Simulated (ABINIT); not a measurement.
# Excitons of InP (F-43m) on ever denser meshes, part 2 of 3

Aim: follow the lowest exciton of InP (F-43m) as the mesh is refined.

ABINIT 10.8.3; PBE and many-body steps on it, plane waves. Known limits of the many-body steps: not at the basis limit; mesh may overstate the screening; no spin-orbit coupling; coarse k mesh; bindings not settled in the k mesh.

So far. Step 5 (Excitons): The lowest state lies at 1.298 eV, 0.047 eV under the direct gap. Step 6 (Triplet (no exchange term)): The lowest triplet lies at 1.273 eV; without spin-orbit coupling triplets are dark, so no spectrum is read.

**7. Beyond Tamm-Dancoff**

Level of this step: Bethe-Salpeter equation on PBE with a scissors shift, plane waves, norm-conserving pseudopotentials (ABINIT).

run.abi

```
acell 3*1.0 Angstrom
rprim 
  -0.000000000000 2.934350000000 2.934350000000
  2.934350000000 -0.000000000000 2.934350000000
  2.934350000000 2.934350000000 -0.000000000000
ntypat 2
znucl 49 15
natom 2
typat 1 2
xred 
  0.000000000000 0.000000000000 0.000000000000
  0.250000000000 0.250000000000 0.250000000000
pp_dirpath "pseudos"
pseudos "In.upf, P.upf"
ecut 33
ngkpt 4 4 4
nshiftk 1
shiftk 0 0 0
kptopt 1
chksymbreak 0
istwfk *1
occopt 1
irdwfk 1
optdriver 99
bs_calctype 1
mbpt_sciss 0.657 eV
bs_loband 11
nband 15
bs_exchange_term 1
bs_coulomb_term 11
bs_coupling 1
bs_algorithm 1
bs_freq_mesh 0 5 0.05 eV
zcut 0.15 eV
ecuteps 4
ecutwfn 16.5
inclvkb 2
irdscr 1
indata_prefix "in"
outdata_prefix "out"
tmpdata_prefix "tmp"
```

Launch:

```bash
OMP_NUM_THREADS=1 mpirun -n 4 abinit run.abi > log
```

Numbers of over 12 decimals in the logs are rounded to 6 here.

Output:

```text
.Version 10.8.3 of ABINIT. v10.8.2 released Aug 2026.

 Symmetries : space group F-4 3 m (#216); Bravais cF (face-center cubic)
[... echo of the input left out ...]
== DATASET  1 ==================================================================
-   mpi_nproc: 4, omp_nthreads: 1 (-1 if OMP is not activated)

--- !DatasetInfo
iteration_state: {dtset: 1, }
dimensions: {natom: 2, nkpt: 8, mband: 15, nsppol: 1, nspinor: 1, nspden: 1, mpw: 1106, }
cutoff_energies: {ecut:  16.5, pawecutdg:  -1.0, }
electrons: {nelect:   2.60000000E+01, charge:   0.00000000E+00, occopt:   1.00000000E+00, tsmear:   1.00000000E-02, }

 Exciton: Calculation of dielectric properties by solving the Bethe-Salpeter equation
 in frequency domain and reciprocal space on a transitions basis set.
 Based on a program developed by L. Reining, V. Olevano, F. Sottile,
 S. Albrecht, and G. Onida. Incorporated in ABINIT by M. Giantomassi.

.Using double precision arithmetic ; gwpc =  8

[... cell and pseudopotentials left out ...]
--------------------------------------------------------------------------------

 ==== K-mesh for the wavefunctions ====
 Number of points in the irreducible wedge :     8
[... list of points left out ...]
 Together with 24 symmetry operations and time-reversal symmetry
 yields    64 points in the full Brillouin Zone.

 ==== Q-mesh for the screening function ====
 Number of points in the irreducible wedge :     8
[... list of points left out ...]
 Together with 24 symmetry operations and time-reversal symmetry
 yields    64 points in the full Brillouin Zone.

 vcoul_init : cutoff-mode = AUXILIARY_FUNCTION
 q-points for optical limit:   1
     1)      0.000010    0.000020    0.000030
 setmesh: FFT mesh size selected  =    24x   24x   24
[...]
q = (  1.019061  0.000000  0.000000) [r.l.u.]
 q = (  0.000000  1.019061  0.000000) [r.l.u.]
 q = (  0.000000  0.000000  1.019061) [r.l.u.]
 q = (  0.000000  0.882533  0.882533) [r.l.u.]
 q = (  0.882533  0.000000  0.882533) [r.l.u.]
 q = (  0.882533  0.882533  0.000000) [r.l.u.]
 Number of electrons calculated from density =   25.8981; Expected =   26.0000
 average of density, n =  0.075946
 r_s =    1.4649
 omega_plasma =   26.5833 [eV]

. Writing resonant excitonic Hamiltonian on file out_BSR; file size=   0.00 [Gb].
. Writing coupling excitonic Hamiltonian on file out_BSC; file size=   0.00 [Gb].
. Direct diagonalization of the full excitonic Hamiltonian, Matrix size= 768
. Using LAPACK sequential version to solve FHv = ev with H positive definite.
 First excitonic eigenvalue:    1.30 [eV].
 Last  excitonic eigenvalue:   11.14 [eV].

 GW  direct gap       1.34  0.00 [eV]
 EXC direct gap       1.30  0.00 [eV]
 EXC binding energy   0.05  0.00 [eV]

 Excitonic eigenvalues up to the GW energy gap [eV]
385 (  1.30  0.00)
386 (  1.30  0.00)
387 (  1.30  0.00)

 Macroscopic dielectric function:
 omega [eV] <KS_RPA_nlf>  <GW_RPA_nlf>  <BSE>
   0.0000  46.9783   0.0000  29.3392   0.0000  31.2336   0.0000
   0.0500  47.1163   1.0129  29.3636   0.1533  31.2628   0.1846
   0.1000  47.5351   2.0815  29.4369   0.3089  31.3508   0.3721
[...]
0.4000  57.2488  15.3587  31.0184   1.4448  33.2579   1.7616
   0.4500  60.0878  21.0315  31.5097   1.7033  33.8541   2.0848

 Writing KS-RPA macroscopic dielectric function without local fields to file: out_RPA_NLF_MDF
 Writing GW-RPA macroscopic dielectric function without local fields to file: out_GW_NLF_MDF
 Writing EXC Macroscopic dielectric function to file: out_EXC_MDF

== END DATASET(S) ==============================================================
================================================================================

 -outvars: echo values of variables after computation  --------
           etotal      0.0000000000E+00
            nband          15
             nkpt           8
          spgroup         216
 [... the other variables as echoed above ...]

 Calculation completed.
```

It took 14 s on 4 MPI ranks of Intel Xeon Platinum 8488C (Sapphire Rapids), shared host; peak memory 0.35 GiB; 53 s of CPU time.

This step gave:

```
direct gap of the transition levels              : 1.345 eV
transitions in the window                        : 384
lowest state                                     : 1.3 eV
binding of the lowest state below the direct gap : 0.04500 eV
Coulomb term of one mesh cell                    : 0.05861 eV
```

The binding is 0.77 times the screened Coulomb term of one mesh cell (0.06 eV), so it is not shown settled.

The lowest state lies at 1.300 eV, 0.045 eV under the direct gap.

Mean over the three Cartesian directions of q; broadening 0.15 eV; transition window only. Limits: finite bands, cutoff and mesh; no spin-orbit coupling; coarse k mesh; exciton not shown settled in the k mesh. ε₂ against photon energy; read off at these points:

```csv
photon energy (eV),BSE,no electron-hole interaction,"Kohn-Sham, no shift"
0.00,0,0,0
0.15,0.566,0.469,3.27
0.25,0.986,0.815,6.35
0.40,1.76,1.44,15.4
0.55,2.89,2.34,41.3
0.70,4.76,3.77,76.6
0.80,6.87,5.33,49.4
0.95,13.2,9.76,19.1
1.10,30.8,21.3,9.35
1.20,59.3,40.4,6.63
1.30,85.4,71.5,5.15
1.35,76.7,77.8,4.69
1.50,31.0,37.8,4.02
1.60,17.6,20.4,4.02
1.75,9.40,10.1,4.70
1.90,6.29,6.26,6.68
2.05,5.13,4.72,11.9
2.15,4.99,4.31,20.4
2.30,5.66,4.36,48.1
2.45,8.00,5.30,46.2
2.55,11.6,6.74,28.2
2.70,25.6,11.7,12.2
2.85,56.9,26.7,6.80
2.90,57.6,36.3,5.90
2.95,49.3,46.9,5.24
3.10,24.7,47.3,4.17
3.25,11.5,21.9,3.97
3.40,6.49,10.1,4.52
3.50,5.01,7.04,5.49
3.65,3.94,4.90,8.87
3.80,3.68,4.12,18.5
3.90,3.86,4.04,28.7
4.05,4.84,4.54,36.8
4.20,7.59,6.20,37.8
4.30,11.9,8.68,40.2
4.45,26.9,17.8,23.5
4.55,33.9,28.1,18.3
4.60,33.7,32.4,15.5
4.75,26.3,36.1,7.92
4.85,27.0,37.4,5.64
5.00,18.1,35.7,4.45
```

**8. RPA with local fields (no direct term)**

run.abi: that of step 7 with these lines changed.

```diff
@@ -27,8 +27,8 @@
 bs_loband 11
-nband 15
+nband 17
 bs_exchange_term 1
-bs_coulomb_term 11
-bs_coupling 1
-bs_algorithm 1
-bs_freq_mesh 0 5 0.05 eV
+bs_coulomb_term 0
+bs_coupling 0
+bs_algorithm 2
+bs_freq_mesh 0 7 0.05 eV
 zcut 0.15 eV
@@ -38,2 +38,4 @@
 irdscr 1
+bs_haydock_niter 300
+bs_haydock_tol -0.02 0
 indata_prefix "in"
```

Output:

```text
.Version 10.8.3 of ABINIT. v10.8.2 released Aug 2026.

 Symmetries : space group F-4 3 m (#216); Bravais cF (face-center cubic)
[... echo of the input left out ...]
== DATASET  1 ==================================================================
-   mpi_nproc: 4, omp_nthreads: 1 (-1 if OMP is not activated)

--- !DatasetInfo
iteration_state: {dtset: 1, }
dimensions: {natom: 2, nkpt: 8, mband: 17, nsppol: 1, nspinor: 1, nspden: 1, mpw: 1106, }
cutoff_energies: {ecut:  16.5, pawecutdg:  -1.0, }
[...]
0.0500  48.1419   1.0133  30.2846   0.1537   2.3168   0.0105
   0.1000  48.5610   2.0825  30.3582   0.3096   2.3166   0.0209
[...]
0.4000  58.2797  15.3628  31.9431   1.4476   2.3140   0.0836
   0.4500  61.1201  21.0361  32.4354   1.7065   2.3133   0.0940

== END DATASET(S) ==============================================================
================================================================================

 -outvars: echo values of variables after computation  --------
           etotal      0.0000000000E+00
            nband          17
             nkpt           8
          spgroup         216
 [... the other variables as echoed above ...]

 Calculation completed.
```

Elapsed: 3.7 s, on 4 MPI ranks; peak memory 0.33 GiB.

Numbers from this step:

- direct gap of the transition levels: 1.345 eV
- transitions in the window: 768

**9. Dielectric constant by perturbation theory**

ε∞ sets how strongly the crystal screens. Perturbation theory gives it with local fields and without a sum over empty bands.

This step: DFT, PBE, linear response to an electric field, plane waves, norm-conserving pseudopotentials.

run.abi

```
acell 3*1.0 Angstrom
rprim 
  -0.000000000000 2.934350000000 2.934350000000
  2.934350000000 -0.000000000000 2.934350000000
  2.934350000000 2.934350000000 -0.000000000000
ntypat 2
znucl 49 15
natom 2
typat 1 2
xred 
  0.000000000000 0.000000000000 0.000000000000
  0.250000000000 0.250000000000 0.250000000000
pp_dirpath "pseudos"
pseudos "In.upf, P.upf"
ecut 33
ngkpt 8 8 8
nshiftk 1
shiftk 0.5 0.5 0.5
chksymbreak 0
ndtset 3
nband 13
occopt 1
istwfk *1
nstep 60
tolwfr1 1e-18
iscf2 -3
rfelfd2 2
kptopt2 2
getwfk2 1
tolwfr2 1e-18
rfelfd3 3
kptopt3 2
getwfk3 1
getddk3 2
tolvrs3 1e-08
rfdir 1 1 1
nqpt2 1
nqpt3 1
qpt 0 0 0
prtwf3 0
prtden 0
optforces1 0
optstress1 0
kptopt1 1
indata_prefix "in"
outdata_prefix "out"
tmpdata_prefix "tmp"
```

Output:

```text
.Version 10.8.3 of ABINIT. v10.8.2 released Aug 2026.

 DATASET    1 : space group F-4 3 m (#216); Bravais cF (face-center cubic)
[... echo of the input left out ...]
== DATASET  1 ==================================================================
-   mpi_nproc: 4, omp_nthreads: 1 (-1 if OMP is not activated)

--- !DatasetInfo
iteration_state: {dtset: 1, }
dimensions: {natom: 2, nkpt: 60, mband: 13, nsppol: 1, nspinor: 1, nspden: 1, mpw: 3100, }
cutoff_energies: {ecut:  33.0, pawecutdg:  -1.0, }
[...]
(from electric field response)
   if specified in the inputs, charge neutrality has been imposed
     j1       j2             matrix element
  dir pert dir pert     real part    imaginary part

[...]
2    2   3    4        -0.0000000000         0.0000000000
   3    2   3    4        -2.5567554632         0.0000000000

== END DATASET(S) ==============================================================
================================================================================

 -outvars: echo values of variables after computation  --------
          spgroup         216
 [... the other variables as echoed above ...]

 Calculation completed.
```

Elapsed: 9.2 min, on 4 MPI ranks; peak memory 0.9 GiB.

The field response gives a mean ε∞ of 11.34, which the model screening below takes as its input.

**10. Model screening**

This step: Bethe-Salpeter equation on PBE with a scissors shift, plane waves, norm-conserving pseudopotentials.

run.abi

```
acell 3*1.0 Angstrom
rprim 
  -0.000000000000 2.934350000000 2.934350000000
  2.934350000000 -0.000000000000 2.934350000000
  2.934350000000 2.934350000000 -0.000000000000
ntypat 2
znucl 49 15
natom 2
typat 1 2
xred 
  0.000000000000 0.000000000000 0.000000000000
  0.250000000000 0.250000000000 0.250000000000
pp_dirpath "pseudos"
pseudos "In.upf, P.upf"
ecut 33
ngkpt 4 4 4
nshiftk 1
shiftk 0 0 0
kptopt 1
chksymbreak 0
istwfk *1
occopt 1
irdwfk 1
optdriver 99
bs_calctype 1
mbpt_sciss 0.657 eV
bs_loband 11
nband 17
bs_exchange_term 1
bs_coulomb_term 21
bs_coupling 0
bs_algorithm 2
bs_freq_mesh 0 7 0.05 eV
zcut 0.15 eV
ecuteps 4
ecutwfn 16.5
inclvkb 2
mdf_epsinf 11.34
irdden 1
bs_haydock_niter 300
bs_haydock_tol -0.02 0
indata_prefix "in"
outdata_prefix "out"
tmpdata_prefix "tmp"
```

Output:

```text
.Version 10.8.3 of ABINIT. v10.8.2 released Aug 2026.

 Symmetries : space group F-4 3 m (#216); Bravais cF (face-center cubic)
[... echo of the input left out ...]
== DATASET  1 ==================================================================
-   mpi_nproc: 4, omp_nthreads: 1 (-1 if OMP is not activated)

--- !DatasetInfo
iteration_state: {dtset: 1, }
dimensions: {natom: 2, nkpt: 8, mband: 17, nsppol: 1, nspinor: 1, nspden: 1, mpw: 1106, }
cutoff_energies: {ecut:  16.5, pawecutdg:  -1.0, }
[...]
0.0500  48.1419   1.0133  30.2846   0.1537  35.9484   0.2787
   0.1000  48.5610   2.0825  30.3582   0.3096  36.0790   0.5634
[...]
0.4000  58.2797  15.3628  31.9431   1.4476  38.9769   2.8352
   0.4500  61.1201  21.0361  32.4354   1.7065  39.9095   3.4220

== END DATASET(S) ==============================================================
================================================================================

 -outvars: echo values of variables after computation  --------
           etotal      0.0000000000E+00
            nband          17
             nkpt           8
          spgroup         216
 [... the other variables as echoed above ...]

 Calculation completed.
```

Run time: 18 s. Hardware: 4 MPI ranks; peak memory 0.36 GiB.

Numbers from this step:

```yaml
direct_gap_of_the_transition_levels: 1.345 eV
transitions_in_the_window: 768
coulomb_term_of_one_mesh_cell: 0.2439 eV
```

**11. Empty states on the mesh, 6×6×6 mesh, 27 bands**

This step: DFT, PBE, plane waves, norm-conserving pseudopotentials.

run.abi

```
acell 3*1.0 Angstrom
rprim 
  -0.000000000000 2.934350000000 2.934350000000
  2.934350000000 -0.000000000000 2.934350000000
  2.934350000000 2.934350000000 -0.000000000000
ntypat 2
znucl 49 15
natom 2
typat 1 2
xred 
  0.000000000000 0.000000000000 0.000000000000
  0.250000000000 0.250000000000 0.250000000000
pp_dirpath "pseudos"
pseudos "In.upf, P.upf"
ecut 33
ngkpt 6 6 6
nshiftk 1
shiftk 0.11 0.21 0.31
kptopt 3
chksymbreak 0
iscf -2
irdden 1
istwfk *1
nband 27
nbdbuf 4
tolwfr 1e-09
nstep 60
prtvol 0
indata_prefix "in"
outdata_prefix "out"
tmpdata_prefix "tmp"
```

Output:

```text
.Version 10.8.3 of ABINIT. v10.8.2 released Aug 2026.

 Symmetries : space group F-4 3 m (#216); Bravais cF (face-center cubic)
[... echo of the input left out ...]
== DATASET  1 ==================================================================
-   mpi_nproc: 4, omp_nthreads: 1 (-1 if OMP is not activated)

--- !DatasetInfo
iteration_state: {dtset: 1, }
dimensions: {natom: 2, nkpt: 216, mband: 27, nsppol: 1, nspinor: 1, nspden: 1, mpw: 3113, }
cutoff_energies: {ecut:  33.0, pawecutdg:  -1.0, }
[...]
-0.33549   -0.24056    0.16806    0.17876    0.17997    0.21770    0.32941    0.33290
   0.33398    0.50065    0.51830    0.52548    0.59248    0.59505    0.60216    0.69968
   0.96113    0.96410    0.97206
 prteigrs : prtvol=0 or 1, do not print more k-points.

== END DATASET(S) ==============================================================
================================================================================

 -outvars: echo values of variables after computation  --------
            nband          27
             nkpt         216
          spgroup         216
 [... the other variables as echoed above ...]

 Calculation completed.
```

Elapsed: 71 s, on 4 MPI ranks; peak memory 0.58 GiB; 4.7 min of CPU time.

Numbers from this step:

| Item | Value |
| --- | --- |
| gap | 1.027 eV |
| k of the valence top | 0.0183, 0.035, 0.0517 |
| k of the conduction bottom | 0.0183, 0.035, 0.0517 |
| least direct gap | 1.027 eV |
| k points computed | 216 |
| lowest point of the top converged band, above the valence top | 11.49 eV |

On this mesh the gap is 1.027 eV.

**12. Denser, shifted k mesh (6×6×6)**

This step: Bethe-Salpeter equation on PBE with a scissors shift, plane waves, norm-conserving pseudopotentials.

run.abi: that of step 11 with these lines changed.

```diff
@@ -20,10 +20,23 @@
 chksymbreak 0
-iscf -2
+istwfk *1
+occopt 1
+irdwfk 1
+optdriver 99
+bs_calctype 1
+mbpt_sciss 0.657 eV
+bs_loband 11
+nband 17
+bs_exchange_term 1
+bs_coulomb_term 21
+bs_coupling 0
+bs_algorithm 2
+bs_freq_mesh 0 8 0.05 eV
+zcut 0.15 eV
+ecuteps 3
+ecutwfn 16.5
+inclvkb 2
+mdf_epsinf 11.34
 irdden 1
-istwfk *1
-nband 27
-nbdbuf 4
-tolwfr 1e-09
-nstep 60
-prtvol 0
+bs_haydock_niter 300
+bs_haydock_tol -0.02 0
 indata_prefix "in"
```

Output:

```text
.Version 10.8.3 of ABINIT. v10.8.2 released Aug 2026.

 Symmetries : space group F-4 3 m (#216); Bravais cF (face-center cubic)
[... echo of the input left out ...]
== DATASET  1 ==================================================================
-   mpi_nproc: 4, omp_nthreads: 1 (-1 if OMP is not activated)

--- !DatasetInfo
iteration_state: {dtset: 1, }
dimensions: {natom: 2, nkpt: 216, mband: 17, nsppol: 1, nspinor: 1, nspden: 1, mpw: 1107, }
cutoff_energies: {ecut:  16.5, pawecutdg:  -1.0, }
[...]
0.0500  12.5461   0.0345  10.4120   0.0124  11.3967   0.0179
   0.1000  12.5624   0.0696  10.4181   0.0249  11.4054   0.0360
[...]
0.4000  12.9177   0.3362  10.5438   0.1053  11.5876   0.1549
   0.4500  13.0292   0.4019  10.5806   0.1205  11.6416   0.1781

== END DATASET(S) ==============================================================
================================================================================

 -outvars: echo values of variables after computation  --------
           etotal      0.0000000000E+00
            nband          17
             nkpt         216
          spgroup         216
 [... the other variables as echoed above ...]

 Calculation completed.
```

It took 59 s on 4 MPI ranks; peak memory 1.7 GiB; 3.9 min of CPU time.

Numbers from this step:

```
direct gap of the transition levels : 1.684 eV
transitions in the window           : 2592
Coulomb term of one mesh cell       : 0.1626 eV
```

The ε₂ has structure finer than the step of the table below, so its rows give means over 0.25 eV, whole bins alone (the curve runs from 0 to 7.95 eV). Peaks (eV: height): BSE 1.550: 6.16, 3.000: 17.9, 4.500: 22.2; no electron-hole interaction 1.700: 5.22, 3.200: 14.4, 4.750: 23.0; Kohn-Sham, no shift 1.050: 5.15, 2.550: 14.3, 4.100: 23.0.

Mean over the three Cartesian directions of q; broadening 0.15 eV; transition window only. Limits: finite bands, cutoff and mesh; no spin-orbit coupling; exciton not shown settled in the k mesh. Table of ε₂ by photon energy; means over each step:

```
photon energy (eV)     BSE  no electron-hole interaction  Kohn-Sham, no shift
              0.25  0.0896                        0.0616                0.180
              0.50   0.197                         0.132                0.472
              0.75   0.357                         0.228                 1.37
              1.00   0.676                         0.388                 4.17
              1.25    1.75                         0.768                 2.71
              1.50    5.05                          2.35                 1.77
              1.75    3.33                          4.29                 2.94
              2.00    2.36                          2.15                 6.05
              2.25    4.15                          1.95                 9.12
              2.50    8.70                          4.09                 13.4
              2.75    13.1                          7.10                 10.6
              3.00    16.9                          10.9                 7.12
              3.25    11.7                          13.3                 7.39
              3.50    8.05                          9.01                 10.3
              3.75    9.29                          6.71                 14.1
              4.00    12.9                          8.52                 21.1
              4.25    16.8                          11.4                 22.0
              4.50    21.1                          16.5                 15.1
              4.75    16.4                          22.5                 10.9
              5.00    10.1                          20.1                 9.24
              5.25    7.60                          12.8                 9.11
              5.50    6.39                          10.3                 10.3
              5.75    6.23                          9.02                 11.0
              6.00    7.08                          9.36                 7.82
              6.25    8.24                          11.0                 5.80
              6.50    6.46                          10.1                 5.89
              6.75    4.82                          6.73                 5.55
              7.00    4.77                          5.69                 4.43
              7.25    4.83                          6.02                 3.70
              7.50    4.11                          5.04                 3.10
              7.75    3.65                          4.19                 2.67
```

(Part 2 of 3 ends here.)

[Paths, hosts, dates, memory and timing lines, banners, echoed tables and standing remarks are left out of the program output.]

[Logs are printed without paths, hosts, clocks, repeated set-up lines and the standing remarks that a program may print on its own settings, such as how far it seeks lower states.]

[Runs of the session that timed out or met a known fault of the program may be left out.]

[Hosts, paths, dates, database ids (printed as entryN), source tags and the programs' standing remarks are cut or masked in the printed files.]

[G0W0 gaps are taken among the corrected bands and points alone; a level outside them can change the order at an edge.]

[Where the unnamed code stands beside ABINIT at settings called matched, ABINIT's density can come from a denser mesh and the files from another edition; pairs whose starting gaps differed by over 0.03 eV were left out, so agreement reads better than it is.]
